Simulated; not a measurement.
## An extra electron or hole in a frame of aqueous NH4+ and F-, 4.6 mol of salt per kg of water from 300 K (84 atoms)

Does an extra electron or hole in a frame of aqueous NH4+ and F-, 4.6 mol of salt per kg of water from 300 K (84 atoms) stay spread out, or do the atoms trap it?

Program: an electronic-structure code. Level of theory: Kohn-Sham DFT, LDA, PAW (set soft_2), plane waves. Results are calculated unless marked as measured.

## (1) The structure

The cell holds 84 atoms: 2 N, 56 H, 24 O and 2 F. Its edges and angles: a = 9.206 Å, b = 9.206 Å, c = 9.206 Å, α = 90.0°, β = 90.0°, γ = 90.0°. 24 H2O, 2 NH4+, 2 F- placed at random, at 1.08 g/cm³; overlaps pushed apart, then 10 ps at 420 K with Joung-Cheatham ions (J. Phys. Chem. B 112, 9020 (2008)); MMFF94 bonds, angles, torsions, charges and radii (Halgren, J. Comput. Chem. 17, 490 (1996)) in harmonic and 12-6 forms; SPC/E water (Berendsen, Grigera and Straatsma, J. Phys. Chem. 91, 6269 (1987)). Snapshot after 20 ps at 300 K and fixed volume.

What the set-up can't give: The network of contacts between molecules at the start is that of the classical potential that made the cell, and needn't be the one that DFT or experiment would give. Sampling is at Γ alone, for a cell whose shortest periodic width is 9 Å. The liquid is relaxed first, so the results are those of a frozen frame at zero temperature.

## (2) Single point at the start

A single point comes first, to see the forces before anything moves.

The input, input.yaml:

```yaml
crystal:
  lattice:
    - [9.20558, 0.0, 0.0]
    - [0.0, 9.20558, 0.0]
    - [0.0, 0.0, 9.20558]
  atoms:
    - { symbol: "N", position: [0.11952, 0.8227, 0.90911] }
    - { symbol: H, position: [0.07906, 0.72739, 0.86592] }
    - { symbol: H, position: [0.23165, 0.80399, 0.89108] }
    - { symbol: H, position: [0.07579, 0.89994, 0.84744] }
    - { symbol: H, position: [0.10008, 0.82991, 0.02163] }
    - { symbol: "N", position: [0.7894, 0.58867, 0.47887] }
    - { symbol: H, position: [0.71744, 0.6694, 0.47734] }
    - { symbol: H, position: [0.73782, 0.50443, 0.53593] }
    - { symbol: H, position: [0.81954, 0.5567, 0.37604] }
    - { symbol: H, position: [0.8853, 0.61973, 0.53652] }
    - { symbol: O, position: [0.2273, 0.48997, 0.12552] }
    - { symbol: H, position: [0.30034, 0.41277, 0.14806] }
    - { symbol: H, position: [0.15976, 0.45445, 0.04822] }
    - { symbol: O, position: [0.31331, 0.68237, 0.66945] }
    - { symbol: H, position: [0.39224, 0.71696, 0.60331] }
    - { symbol: H, position: [0.33364, 0.71595, 0.77074] }
    - { symbol: O, position: [0.12073, 0.2699, 0.41615] }
    - { symbol: H, position: [0.02427, 0.31005, 0.44588] }
    - { symbol: H, position: [0.1187, 0.16154, 0.42363] }
    - { symbol: O, position: [0.47708, 0.27743, 0.11728] }
    - { symbol: H, position: [0.49114, 0.17945, 0.07254] }
    - { symbol: H, position: [0.51776, 0.35354, 0.0513] }
    - { symbol: O, position: [0.03326, 0.63253, 0.31525] }
    - { symbol: H, position: [0.03009, 0.73572, 0.28147] }
    - { symbol: H, position: [0.11831, 0.58225, 0.2701] }
    - { symbol: O, position: [0.57063, 0.15059, 0.38395] }
    - { symbol: H, position: [0.49069, 0.11762, 0.4497] }
    - { symbol: H, position: [0.52793, 0.19652, 0.29525] }
    - { symbol: O, position: [0.78336, 0.53252, 0.15874] }
    - { symbol: H, position: [0.85107, 0.4476, 0.16104] }
    - { symbol: H, position: [0.69462, 0.50654, 0.10173] }
    - { symbol: O, position: [0.64718, 0.42437, 0.67482] }
    - { symbol: H, position: [0.68026, 0.32254, 0.69314] }
    - { symbol: H, position: [0.54382, 0.42342, 0.64141] }
    - { symbol: O, position: [0.53299, 0.74334, 0.4752] }
    - { symbol: H, position: [0.47378, 0.73409, 0.38459] }
    - { symbol: H, position: [0.57491, 0.84339, 0.481] }
    - { symbol: O, position: [0.82104, 0.29207, 0.36626] }
    - { symbol: H, position: [0.88733, 0.22002, 0.3192] }
    - { symbol: H, position: [0.72152, 0.24939, 0.375] }
    - { symbol: O, position: [0.33051, 0.95942, 0.38334] }
    - { symbol: H, position: [0.22592, 0.95604, 0.41249] }
    - { symbol: H, position: [0.35015, 0.88184, 0.30988] }
    - { symbol: O, position: [0.37859, 0.72333, 0.1963] }
    - { symbol: H, position: [0.40467, 0.75936, 0.0972] }
    - { symbol: H, position: [0.33609, 0.62366, 0.18857] }
    - { symbol: O, position: [0.55931, 0.51667, 0.95522] }
    - { symbol: H, position: [0.50404, 0.61013, 0.95855] }
    - { symbol: H, position: [0.58066, 0.49088, 0.85188] }
    - { symbol: O, position: [0.76715, 0.14803, 0.72996] }
    - { symbol: H, position: [0.86569, 0.11675, 0.7633] }
    - { symbol: H, position: [0.72062, 0.06745, 0.67389] }
    - { symbol: O, position: [0.75744, 0.93229, 0.4962] }
    - { symbol: H, position: [0.86042, 0.95774, 0.47281] }
    - { symbol: H, position: [0.69052, 0.99548, 0.43851] }
    - { symbol: O, position: [0.73212, 0.82527, 0.07169] }
    - { symbol: H, position: [0.74207, 0.72231, 0.10487] }
    - { symbol: H, position: [0.64735, 0.83356, 0.00428] }
    - { symbol: O, position: [0.28099, 0.21412, 0.82923] }
    - { symbol: H, position: [0.31092, 0.28636, 0.75382] }
    - { symbol: H, position: [0.3687, 0.16147, 0.86576] }
    - { symbol: O, position: [0.02082, 0.75866, 0.61292] }
    - { symbol: H, position: [0.12405, 0.72506, 0.6167] }
    - { symbol: H, position: [0.01523, 0.85243, 0.55835] }
    - { symbol: O, position: [0.51855, 0.05757, 0.92422] }
    - { symbol: H, position: [0.47138, 0.96187, 0.90376] }
    - { symbol: H, position: [0.6099, 0.06608, 0.86606] }
    - { symbol: O, position: [0.99778, 0.88687, 0.19139] }
    - { symbol: H, position: [0.01552, 0.93794, 0.28561] }
    - { symbol: H, position: [0.89143, 0.88757, 0.16928] }
    - { symbol: O, position: [0.04386, 0.06304, 0.73137] }
    - { symbol: H, position: [0.02625, 0.04184, 0.62629] }
    - { symbol: H, position: [0.13045, 0.12789, 0.74121] }
    - { symbol: O, position: [0.3427, 0.36752, 0.59186] }
    - { symbol: H, position: [0.27692, 0.31778, 0.52115] }
    - { symbol: H, position: [0.3361, 0.47506, 0.57798] }
    - { symbol: O, position: [0.99568, 0.25593, 0.06392] }
    - { symbol: H, position: [0.0605, 0.19601, 0.00061] }
    - { symbol: H, position: [0.04744, 0.2799, 0.15636] }
    - { symbol: O, position: [0.99339, 0.55385, 0.90373] }
    - { symbol: H, position: [0.01292, 0.46055, 0.85163] }
    - { symbol: H, position: [0.89269, 0.55219, 0.94445] }
    - { symbol: F, position: [0.03697, 0.99356, 0.45597] }
    - { symbol: F, position: [0.42128, 0.78143, 0.90344] }
kpoints:
  mp_grid: { grid: [1, 1, 1] }
hamiltonian:
  xc: lda
scf:
  occupations: { method: fermi_dirac, width: 0.05 }
output:
  forces: true
```

Started as:

```bash
> dft run input.yaml --threads 4 --pin off --max-ram 8192MiB --backend cpu --events-out ev --progress --plain --runs-dir out
```

The program printed:

```text
[...]
Pseudopotentials: kind: paw
Pseudopotential: N, paw, valence charge 5, recommended cutoff 420 eV (normal), N.paw
Pseudopotential: H, paw, valence charge 1, recommended cutoff 420 eV (normal), H.paw
Pseudopotential: O, paw, valence charge 6, recommended cutoff 420 eV (normal), O.paw
Pseudopotential: F, paw, valence charge 7, recommended cutoff 420 eV (normal), F.paw
[... 3 lines on functional and potentials left out ...]
Crystal: 84 atoms, lattice volume = 780.106 Å³
Basis set: ecut = 420 eV, 15275 PW (Γ)
Bands: 196, of which v1, the nominal top of the filled ones, is band 112 counted from 1 (111 counted from 0)
Symmetry: 1 space group operations
Space group: P1 (ITA 1), of the structure as read, at distance tolerance 9.2e-5 Å
k-points: 1
[... 12 lines on functional and potentials left out ...]
Initial density: superposition of atomic densities (neutral atoms: chi_scale 0, normalization atom), corrected by the library's trained network
Initial wavefunctions: pseudopotential atomic-orbital guess
[...]
SCF iter   1: F=—  HF=-16549.653923 eV  |F-HF|=—  |Δ(HF+E_count)|=         —  Δρ=8.71e-3  dr2=4.27e-1  ethr=1.77e-3  ⟨swp⟩=6.0  Hψ=897  notcnv=0  defer=41
preconditioner: auto → Resta (q_TF=auto, 2.216 Å⁻¹)  ε∞=2.3  [insulator: Δε(μ)=3.398 eV  Ē_g=17.564 eV  σ=0.050 eV  W_gap=1.00  n_scr=146 (ndim 8)  ℏωp=19.9 eV  f_vac=0.252  D(μ)=0.00/eV (n_scr^D=0)  ε∞_Penn≈2.3]
SCF iter   2: F=—  HF=-16549.538350 eV  |F-HF|=—  |Δ(HF+E_count)|=   1.16e-1  Δρ=4.02e-3  dr2=6.95e-2  ethr=1.91e-4  ⟨swp⟩=2.0  Hψ=344  notcnv=0  defer=77
SCF iter   3: F=—  HF=-16549.518479 eV  |F-HF|=—  |Δ(HF+E_count)|=   1.99e-2  Δρ=1.61e-3  dr2=1.80e-2  ethr=3.10e-5  ⟨swp⟩=2.0  Hψ=219  notcnv=0  defer=11
automatic band count: iteration 3 solves 130 bands in place of 196: the levels show a gap, and the empty bands left out lie too high to hold charge; the band table lists the bands solved (type scf.n_extra_bands for more)
SCF iter   4: F=—  HF=-16549.513597 eV  |F-HF|=—  |Δ(HF+E_count)|=   4.88e-3  Δρ=4.91e-4  dr2=1.34e-3  ethr=8.05e-6  ⟨swp⟩=3.0  Hψ=235  notcnv=0  defer=11
SCF iter   5: F=—  HF=-16549.513442 eV  |F-HF|=—  |Δ(HF+E_count)|=   1.55e-4  Δρ=1.92e-4  dr2=2.35e-4  ethr=5.99e-7  ⟨swp⟩=3.0  Hψ=236  notcnv=0  defer=11
SCF iter   6: F=—  HF=-16549.513543 eV  |F-HF|=—  |Δ(HF+E_count)|=   1.01e-4  Δρ=7.89e-5  dr2=4.32e-5  ethr=1.05e-7  ⟨swp⟩=2.0  Hψ=224  notcnv=0  defer=11
SCF iter   7: F=—  HF=-16549.514582 eV  |F-HF|=—  |Δ(HF+E_count)|=   1.04e-3  Δρ=1.83e-5  dr2=2.55e-6  ethr=1.93e-8  ⟨swp⟩=2.0  Hψ=241  notcnv=0  defer=11
SCF iter   8: F=—  HF=-16549.514583 eV  |F-HF|=—  |Δ(HF+E_count)|=   1.76e-6  Δρ=8.14e-6  dr2=4.61e-7  ethr=1.14e-9  ⟨swp⟩=2.0  Hψ=230  notcnv=0  defer=11
SCF iter   9: F=-16549.514584 eV  HF=-16549.514584 eV  |F-HF|=2.71e-9  |Δ(HF+E_count)|=   2.99e-7  Δρ=3.39e-6  dr2=7.44e-8  ethr=4.46e-11  ⟨swp⟩=5.0  Hψ=499  notcnv=0
SCF 1 converged in 9 iterations: F = -16549.514584 eV  dr2 = 7.44e-8
[...]
SCF converged after 9 iterations
Free energy (F): -16549.514584 eV
Harris-Foulkes:  -16549.514584 eV  (|F-HF|=2.71e-9)
Internal energy: -16549.514584 eV  (E = F + TS)
E sigma→0 (E₀):  -16549.514584 eV
Fermi energy:    0.112551 eV
--- Per-component energies (eV) ---
[...]
Σ components = -16549.514584   (vs F -16549.514584, Δ=0.00e0)
--- Forces (eV/Å), atoms counted from 1 ---
  atom   1  N      1.68278433    -2.13549578     1.13310441
  atom   2  H     -0.92742235    -0.65848947     0.36158700
  atom   3  H     -0.23234384     0.99755863     0.44719871
  atom   4  H     -0.45213843     2.01514239    -1.13434461
[...]
atom  84  F     -0.03866062     0.19088789     0.70878820
  max |Σ_I F_I| component: 3.25e-5 eV/Å
```

Run time: 9 s. Hardware: 4 threads of Intel Xeon Platinum 8488C (Sapphire Rapids), shared host; peak memory 0.86 GiB.

The r.m.s. force at the start is 0.53 eV/Å.

[end of part 1 of 5]

[Logs are printed without paths, hosts, clocks, repeated set-up lines and the standing remarks that a program may print on its own settings, such as how far it seeks lower states.]

[Hosts, paths, dates, database ids (printed as entryN), source tags and the programs' standing remarks are cut or masked in the printed files.]

[The MMFF94 radii named for the starting cell were scaled by 0.96; in molecules described by MMFF94, hydrogen bound to N, O or S took a small fixed 12-6 site in their place.]
